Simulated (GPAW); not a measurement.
# Angle-resolved view of monolayer Al2ZnS4, part 2 of 5

Wanted: the bands by layer, the work function or ionisation potential, and valence spectra of monolayer Al2ZnS4.

GPAW 26.7.0; DFT, PBEsol, PAW datasets of GPAW, plane waves, scalar-relativistic.

So far, gap on the k-mesh (eV): step 2 (the crystal that the slab is cut from) 0.364.

### Step 3. Relaxation

System of this step: Al2ZnS4. The cell holds 7 atoms: 4 S, 2 Al and 1 Zn. Cell: a = 3.685 Å, b = 3.685 Å, c = 23.997 Å, α = 90.0°, β = 90.0°, γ = 120.0°. It derives from Al2ZnS4. How the cell was made: sheets cut from a layered crystal; 1 sheet. Regions: L1, 1 atom (1 S); L2, 1 atom (1 Al); L3, 1 atom (1 S); in, 2 atoms (1 Al and 1 S); rest, 2 atoms (1 Zn and 1 S). Vacuum lies along c.

Levels and vacuum steps follow bond lengths, so the atoms are relaxed first. A dipole correction cancels the field between unlike faces.

File run.py:

```python
import json
import numpy as np
from ase import Atoms
from ase.parallel import paropen
from gpaw import GPAW, PW, FermiDirac, Mixer, MixerDif, setup_paths
from ase.constraints import FixAtoms
from ase.optimize import BFGS

setup_paths.insert(0, '.')
atoms = Atoms(['S', 'Al', 'S', 'Al', 'S', 'Zn', 'S'],
              cell=[[3.684874, 0.0, 0.0], [-1.842437, 3.191194, 0.0], [0.0, 0.0, 23.997147]],
              scaled_positions=[[0.0, 0.0, 0.687463], [0.666667, 0.333333, 0.650404], [0.666667, 0.333333, 0.556654], [0.333333, 0.666667, 0.498211], [0.0, 0.0, 0.45076], [0.0, 0.0, 0.342726], [0.666667, 0.333333, 0.312537]],
              pbc=(True, True, False))
params = dict(mode=PW(420),
              xc='PBEsol',
              kpts={'size': (6, 6, 1), 'gamma': True},
              occupations=FermiDirac(0.02),
              nbands=-8,
              maxiter=200,
              txt='gs.txt',
              mixer=Mixer(0.05, 8, 80),
              poissonsolver={'dipolelayer': 'xy'})
atoms.calc = calc = GPAW(**params)
opt = BFGS(atoms, trajectory='relax.traj', logfile='relax.log')
done = opt.run(fmax=0.03, steps=45)
atoms.get_potential_energy()
ef = calc.get_fermi_level()
nk, ns = len(calc.get_ibz_k_points()), calc.get_number_of_spins()
out = dict(free=atoms.get_potential_energy(force_consistent=True), ef=ef, nel=calc.get_number_of_electrons(), cell=atoms.cell[:], frac=atoms.get_scaled_positions(wrap=False),
           eig=[[calc.get_eigenvalues(k, s) for k in range(nk)] for s in range(ns)], forces=atoms.get_forces(apply_constraint=False), done=bool(done))
out['v'] = calc.get_electrostatic_potential().mean(axis=(0, 1))
with paropen('out.json', 'w') as f:
    json.dump(out, f, default=lambda a: a.tolist())
```

The run is started by

```
$ gpaw-setup -f PBEsol S > setup.log
$ gpaw-setup -f PBEsol Al > setup.log
$ gpaw-setup -f PBEsol Zn > setup.log
$ OMP_NUM_THREADS=1 mpirun -n 4 gpaw python run.py > run.log
```

Numbers of over 12 decimals in the logs are rounded to 6 here.

The log of the run:

```text
__  _  _
 | _ |_)|_||  |
 |__||  | ||/\| - 26.7.0

units:  Angstrom and eV
cores:  4
OpenMP: True

Versions:

Paths:

Git-hashes:

OMP_NUM_THREADS: 1

Environment variables:
  GPAW_CPUPY:          False
  GPAW_DEBUG:          False
  GPAW_MPI_BACKEND:    cgpaw
  GPAW_MPI_OPTIONS:    None
  GPAW_NO_C_EXTENSION: False
  GPAW_NO_GPU_MPI:     False
  GPAW_TRACE:          False
  GPAW_USE_GPUS:       False

Input parameters:
  mode=PW(ecut=420.0),
  kpts=MonkhorstPack(size=(6, 6, 1), gamma=True),
  maxiter=200,
  mixer=Pulay(name='pulay', nmaxold=8, beta=0.05, weight=80, sigma=0.015, g_ss=None),
  nbands=-8,
  occupations=Occupations(name='fermi-dirac', width=0.02, fixmagmom=False),
  poissonsolver=PoissonSolver(dipolelayer='xy'),
  xc=XC(name='PBEsol')

Diagonalizing LCAO Hamiltonian
Converting LCAO to pw mode

       S
            Al

            S
        Al

       S

       Zn
            S

Atoms  # Å, Bohr magnetons
|   | symbol |         x |        y |         z |    initial magnetic moments |
|---|--------|-----------|----------|-----------|-----------------------------|
| 0 |      S |  0.000000 | 0.000000 | 16.497151 | ( 0.0000,  0.0000,  0.0000) |
| 1 |     Al |  1.842439 | 1.063730 | 15.607840 | ( 0.0000,  0.0000,  0.0000) |
| 2 |      S |  1.842439 | 1.063730 | 13.358108 | ( 0.0000,  0.0000,  0.0000) |
| 3 |     Al | -0.000002 | 2.127464 | 11.955643 | ( 0.0000,  0.0000,  0.0000) |
| 4 |      S |  0.000000 | 0.000000 | 10.816954 | ( 0.0000,  0.0000,  0.0000) |
| 5 |     Zn |  0.000000 | 0.000000 |  8.224446 | ( 0.0000,  0.0000,  0.0000) |
| 6 |      S |  1.842439 | 1.063730 |  7.499996 | ( 0.0000,  0.0000,  0.0000) |

Unit cell  # Å
| periodic |         x |        y |         z |   lengths |     angles |
|----------|-----------|----------|-----------|-----------|------------|
|      yes |  3.684874 | 0.000000 |  0.000000 |  3.684874 |  90.000000 |
|      yes | -1.842437 | 3.191194 |  0.000000 |  3.684874 |  90.000000 |
|       no |  0.000000 | 0.000000 | 23.997147 | 23.997147 | 120.000004 |

Number of symmetries: 1
Symmetry operations  # r_c * U_cc + t_c -> r_c
|   | kind |            matrix            |
|---|------|------------------------------|
| 0 |  E   |  1, 0, 0,  0, 1, 0,  0, 0, 1 |

BZ-sampling:
  Number of BZ points: 36
  Number of IBZ points: 20

  Monkhorst-Pack size: [6, 6, 1]
  Monkhorst-Pack shift: [0.083333, 0.083333, 0.0]

K-points  # in reciprocal-cell coordinates
|     |                                coordinates |     weight |
|-----|--------------------------------------------|------------|
|   0 | (  0.00000000,   0.00000000,   0.00000000) | 0.02777778 |
|   1 | (  0.00000000,   0.16666667,   0.00000000) | 0.05555556 |
|   2 | (  0.00000000,   0.33333333,   0.00000000) | 0.05555556 |
|   3 | (  0.00000000,   0.50000000,   0.00000000) | 0.02777778 |
|   4 | (  0.16666667,  -0.33333333,   0.00000000) | 0.05555556 |
|   5 | (  0.16666667,  -0.16666667,   0.00000000) | 0.05555556 |
|   6 | (  0.16666667,   0.00000000,   0.00000000) | 0.05555556 |
|   7 | (  0.16666667,   0.16666667,   0.00000000) | 0.05555556 |
|   8 | (  0.16666667,   0.33333333,   0.00000000) | 0.05555556 |
|   9 | (  0.16666667,   0.50000000,   0.00000000) | 0.05555556 |
| ... |                                            |            |
|  19 | (  0.50000000,   0.50000000,   0.00000000) | 0.02777778 |

Plane wave coefficients: 5556
Cutoff: 420.0 eV

Spin-components: 1 (collinear spins)
Bands:           29
Projectors:      36
Spin-degeneracy: 2
Datatype:        complex128

  Storage: CPU
  Wave functions: 51_197_760 bytes (12_799_440 per core)
  Projectors: 56_494_080 bytes (14_123_520 per core)

Parallelization:
  kpt:    4
  domain: 1
  band:   1

Density:
  Valence electrons: 42.0
  Components: 1
  Grid points: [ 18  18 120]
  Charge: 0.0  # |e|

Potential:
  Grid points: [ 18  18 120]

species:
  S:
    name:    Sulfur
    Z:       16.0
    valence: 6
    core:    10
    charge:  0.0  # [|e|]
    compensation charges:
      type: gauss
      rc: 0.24  # [Å]
      lmax: 2
    cutoffs:
      filter: 1.77  # [Å]
      core: 1.66  # [Å]
    projectors
    | kind |    occ | energy [eV] | rcut [Å] |
    |------|--------|-------------|----------|
    |   3s |  2.000 |     -17.192 |    0.974 |
    |   3p |  4.000 |      -6.978 |    0.979 |
    |    s |        |      10.020 |    0.974 |
    |    p |        |      20.234 |    0.979 |
    |    d |        |       0.000 |    0.900 |

    Using partial waves for S as LCAO basis

  Al:
    name:    Aluminium
    Z:       13.0
    valence: 3
    core:    10
    charge:  0.0  # [|e|]
    compensation charges:
      type: gauss
      rc: 0.34  # [Å]
      lmax: 2
    cutoffs:
      filter: 1.91  # [Å]
      core: 2.36  # [Å]
    projectors
    | kind |    occ | energy [eV] | rcut [Å] |
    |------|--------|-------------|----------|
    |   3s |  2.000 |      -7.715 |    1.085 |
    |   3p |  1.000 |      -2.689 |    1.085 |
    |    s |        |      19.497 |    1.085 |
    |    p |        |      24.522 |    1.085 |
    |    d |        |       0.000 |    1.085 |

    Using partial waves for Al as LCAO basis

  Zn:
    name:    Zinc
    Z:       30.0
    valence: 12
    core:    18
    charge:  0.0  # [|e|]
    compensation charges:
      type: gauss
      rc: 0.37  # [Å]
      lmax: 2
    cutoffs:
      filter: 2.14  # [Å]
      core: 2.28  # [Å]
    projectors
    | kind |    occ | energy [eV] | rcut [Å] |
    |------|--------|-------------|----------|
    |   4s |  2.000 |      -5.996 |    1.286 |
    |   4p |  0.000 |      -1.076 |    1.270 |
    |   3d | 10.000 |     -10.170 |    1.180 |
    |    s |        |      21.215 |    1.286 |
    |    p |        |      26.135 |    1.270 |
    |    d |        |      17.041 |    1.180 |

    Using partial waves for Zn as LCAO basis

Reference energy: -105363.798383  # eV

eigensolver:
  PPCG
  Converge bands: occupied
  niter=2

density mixing:
  Pulay-Mixer
  Linear mixing parameters: 0.05
  Old densities: 8
  Fourier metric: weight=80, sigma=0.015

occupation numbers:
  Fermi-Dirac:
    width: 0.0200  # eV

<gpaw.new.pw.poisson.DipoleLayerPWPoissonSolver object at 0x57b2040d2480>
xc functional:
  name: PBEsol with 2 nearest neighbor stencil

Initialization done in: 1.131 s

convergence criteria:
- Maximum [total energy] change in last 3 cyles: 0.0005 eV / valence electron
- Maximum integral of absolute [dens]ity change: 0.0001 electrons / valence electron
- Maximum integral of absolute [eigenst]ate change: 4e-08 eV^2 / valence electron
maximum number of iterations: 200

SCF iterations
[...]
dipole moment: (-8.249647, 4.757200, 0.203614)  # |e|*Ang

Fermi level: 0.292
Eigenvalues  # (at kpt = [0.000, 0.000, 0.000])
| band index |      eig [eV] | occ [0-2] |
|------------|---------------|-----------|
[...]
|        ... |               |           |
[...]
|        ... |               |           |
[...]
No gap
No difference between direct/indirect transitions
vacuum-level: 5.199  # V
Workfunctions: 3.336, 6.479 eV (top, bottom)

Forces  # eV/Ang
|        x |        y |        z |
|----------|----------|----------|
[...]
Force computation time: 0.189  # s

       S
            Al

            S
        Al

       S

       Zn
            S

Atoms  # Å, Bohr magnetons
|   | symbol |        x |         y |         z |    initial magnetic moments |
|---|--------|----------|-----------|-----------|-----------------------------|
| 0 |      S | 0.000001 | -0.000003 | 16.504583 | ( 0.0000,  0.0000,  0.0000) |
| 1 |     Al | 1.842438 |  1.063733 | 15.573081 | ( 0.0000,  0.0000,  0.0000) |
| 2 |      S | 1.842437 |  1.063731 | 13.363789 | ( 0.0000,  0.0000,  0.0000) |
| 3 |     Al | 0.000000 |  2.127461 | 11.938485 | ( 0.0000,  0.0000,  0.0000) |
| 4 |      S | 0.000001 |  0.000001 | 10.835580 | ( 0.0000,  0.0000,  0.0000) |
| 5 |     Zn | 0.000001 | -0.000001 |  8.173176 | ( 0.0000,  0.0000,  0.0000) |
| 6 |      S | 1.842438 |  1.063731 |  7.571207 | ( 0.0000,  0.0000,  0.0000) |

Unit cell  # Å
| periodic |         x |        y |         z |   lengths |     angles |
|----------|-----------|----------|-----------|-----------|------------|
|      yes |  3.684874 | 0.000000 |  0.000000 |  3.684874 |  90.000000 |
|      yes | -1.842437 | 3.191194 |  0.000000 |  3.684874 |  90.000000 |
|       no |  0.000000 | 0.000000 | 23.997147 | 23.997147 | 120.000004 |

Initialization done in: 0.292 s

convergence criteria:
- Maximum [total energy] change in last 3 cyles: 0.0005 eV / valence electron
- Maximum integral of absolute [dens]ity change: 0.0001 electrons / valence electron
- Maximum integral of absolute [eigenst]ate change: 4e-08 eV^2 / valence electron
maximum number of iterations: 200

SCF iterations
|iter     |     time |      energy | eigst |  dens |
|---------|----------|-------------|-------|-------|
|iter:   1|     155s |  -33.352935c| -4.56 |       |
[...]
|iter:   4|     159s |  -33.352789c| -5.99 | -3.59 |
|iter:   5|     160s |  -33.352801c| -5.80 | -3.94 |
|iter:   6|     162s |  -33.352768c| -6.75 | -4.14c|
|iter:   7|     163s |  -33.352789c| -7.22 | -4.12c|
|iter:   8|     164s |  -33.352771c| -7.46c| -4.50c|

Converged in 8 steps
SCF loop duration: 10.824 s (1.353 s/step)
Energy contributions relative to reference atoms: (reference = -105363.798383)

Energy contributions:
  Kinetic:          30.338005
  Coulomb:         -27.343142
  Zero:              0.075560
  External:          0.000000
  Xc:              -36.421895
  Entropy:          -0.002598
  Spinorbit:         0.000000
  ----------------------------
  Free energy:     -33.354070
  Extrapolated:    -33.352771

dipole moment: (-8.251254, 4.757447, 0.200581)  # |e|*Ang

Fermi level: 0.293
Eigenvalues  # (at kpt = [0.000, 0.000, 0.000])
| band index |      eig [eV] | occ [0-2] |
|------------|---------------|-----------|
[...]
|        ... |               |           |
[...]
|        ... |               |           |
[...]
No gap
No difference between direct/indirect transitions
vacuum-level: 5.196  # V
Workfunctions: 3.333, 6.474 eV (top, bottom)

Forces  # eV/Ang
|        x |        y |        z |
|----------|----------|----------|
[...]
|  0.00000 |  0.00000 |  0.00312 |  # S    6

Force computation time: 0.191  # s

       S
            Al

            S
        Al

       S

       Zn
            S

Atoms  # Å, Bohr magnetons
|   | symbol |        x |         y |         z |    initial magnetic moments |
|---|--------|----------|-----------|-----------|-----------------------------|
| 0 |      S | 0.000001 | -0.000002 | 16.502887 | ( 0.0000,  0.0000,  0.0000) |
| 1 |     Al | 1.842438 |  1.063733 | 15.573236 | ( 0.0000,  0.0000,  0.0000) |
| 2 |      S | 1.842437 |  1.063730 | 13.364323 | ( 0.0000,  0.0000,  0.0000) |
| 3 |     Al | 0.000000 |  2.127462 | 11.939439 | ( 0.0000,  0.0000,  0.0000) |
| 4 |      S | 0.000001 |  0.000001 | 10.833878 | ( 0.0000,  0.0000,  0.0000) |
| 5 |     Zn | 0.000001 | -0.000001 |  8.175155 | ( 0.0000,  0.0000,  0.0000) |
| 6 |      S | 1.842438 |  1.063731 |  7.570982 | ( 0.0000,  0.0000,  0.0000) |

Unit cell  # Å
| periodic |         x |        y |         z |   lengths |     angles |
|----------|-----------|----------|-----------|-----------|------------|
|      yes |  3.684874 | 0.000000 |  0.000000 |  3.684874 |  90.000000 |
|      yes | -1.842437 | 3.191194 |  0.000000 |  3.684874 |  90.000000 |
|       no |  0.000000 | 0.000000 | 23.997147 | 23.997147 | 120.000004 |

Initialization done in: 0.294 s

convergence criteria:
- Maximum [total energy] change in last 3 cyles: 0.0005 eV / valence electron
- Maximum integral of absolute [dens]ity change: 0.0001 electrons / valence electron
- Maximum integral of absolute [eigenst]ate change: 4e-08 eV^2 / valence electron
maximum number of iterations: 200

SCF iterations
|iter     |     time |      energy | eigst |  dens |
|---------|----------|-------------|-------|-------|
|iter:   1|     166s |  -33.354623c| -4.12 |       |
|iter:   2|     167s |  -33.355458c| -3.75 | -2.55 |
|iter:   3|     169s |  -33.354060c| -4.39 | -2.84 |
|iter:   4|     170s |  -33.353382c| -4.75 | -3.05 |
|iter:   5|     171s |  -33.353108c| -5.37 | -3.28 |
|iter:   6|     173s |  -33.352863c| -5.48 | -3.48 |
|iter:   7|     174s |  -33.352920c| -5.94 | -3.74 |
|iter:   8|     175s |  -33.352940c| -6.87 | -4.13c|
|iter:   9|     177s |  -33.352894c| -6.26 | -4.07c|
|iter:  10|     178s |  -33.352900c| -7.97c| -4.43c|

Converged in 10 steps
SCF loop duration: 13.084 s (1.308 s/step)
Energy contributions relative to reference atoms: (reference = -105363.798383)

Energy contributions:
  Kinetic:          30.305709
  Coulomb:         -27.317301
  Zero:              0.075635
  External:          0.000000
  Xc:              -36.415685
  Entropy:          -0.002517
  Spinorbit:         0.000000
  ----------------------------
  Free energy:     -33.354159
  Extrapolated:    -33.352900

dipole moment: (-8.251384, 4.757886, 0.204373)  # |e|*Ang

Fermi level: 0.289
Eigenvalues  # (at kpt = [0.000, 0.000, 0.000])
| band index |      eig [eV] | occ [0-2] |
|------------|---------------|-----------|
[...]
|        ... |               |           |
[...]
|         20 |         0.355 |     0.072 |
|         21 |         0.477 |     0.000 |
|         22 |         1.790 |     0.000 |
|         23 |         2.260 |     0.000 |
|         24 |         2.982 |     0.000 |
|         25 |         2.982 |     0.000 |
|         26 |         3.236 |     0.000 |
|        ... |               |           |
|         28 |         4.094 |     0.000 |

No gap
No difference between direct/indirect transitions
vacuum-level: 5.199  # V
Workfunctions: 3.336, 6.483 eV (top, bottom)

Forces  # eV/Ang
|        x |        y |        z |
|----------|----------|----------|
|  0.00000 | -0.00000 | -0.01731 |  # S    0
| -0.00000 |  0.00000 |  0.01020 |  # Al   1
|  0.00000 | -0.00001 | -0.02217 |  # S    2
|  0.00000 | -0.00000 | -0.01268 |  # Al   3
| -0.00001 |  0.00001 |  0.00914 |  # S    4
|  0.00000 | -0.00000 |  0.02643 |  # Zn   5
| -0.00000 |  0.00000 |  0.00739 |  # S    6

Force computation time: 0.189  # s

timing:  # [seconds]
  Total:  180.597  # ━━━━━━━━━━━━━━━━━━━━━━━━━━━━━━━━━━━━━━━━━━━━━━━━━━━━━━━━
  Init:     0.818  # ╸
  SCF:    174.582  # ━━━━━━━━━━━━━━━━━━━━━━━━━━━━━━━━━━━━━━━━━━━━━━━━━━━━━━
  Forces:   1.900  # ╸
  Move:     2.649  # ━

Max RSS: 251.508  # MiB
```

It took 3 min on 4 MPI ranks of Arm Neoverse V2, shared host.

Relaxation path:

```csv
step,energy less that of the first step (eV),largest force (eV/Å)
1,0.0000,0.5257
2,-0.0087,0.3805
3,-0.0251,0.3260
4,-0.0277,0.2021
5,-0.0325,0.1286
6,-0.0338,0.0607
7,-0.0340,0.0499
8,-0.0342,0.0364
9,-0.0342,0.0308
10,-0.0344,0.0264
```

The atoms that moved most (Å):

```csv
atom,dx,dy,dz,length
S7,0.000,0.000,0.071,0.071
Zn6,0.000,0.000,-0.049,0.049
Al2,0.000,0.000,-0.035,0.035
S5,0.000,0.000,0.017,0.017
Al4,0.000,0.000,-0.016,0.016
S3,0.000,0.000,0.006,0.006
S1,0.000,0.000,0.006,0.006
```

Final coordinates:

```xyz
7
Lattice="3.6849 0.0000 0.0000 -1.8424 3.1912 0.0000 0.0000 0.0000 23.9971" Properties=species:S:1:pos:R:3
S     0.0000    0.0000   16.5029
Al    1.8424    1.0637   15.5732
S     1.8424    1.0637   13.3643
Al    0.0000    2.1275   11.9394
S     0.0000    0.0000   10.8339
Zn    0.0000    0.0000    8.1752
S     1.8424    1.0637    7.5710
```

This step gave:

| Item | Value |
| --- | --- |
| free energy | -33.35 eV |
| Fermi energy | 0.2888 eV |
| work function, upper face | 3.336 eV |
| work function, lower face | 6.484 eV |

The relaxation ends 4.9 meV an atom lower, with a reported largest force of 0.026 eV/Å.

(Part 2 of 5 ends here.)

[Logs are printed without paths, hosts, clocks, repeated set-up lines and the standing remarks that a program may print on its own settings, such as how far it seeks lower states.]

[Hosts, paths, dates, database ids (printed as entryN), source tags and the programs' standing remarks are cut or masked in the printed files.]

[Maps of the electrostatic potential energy from the unnamed code leave out the sawtooth potential of an applied field or a dipole correction, so their vacuum need not be flat; work functions include it.]
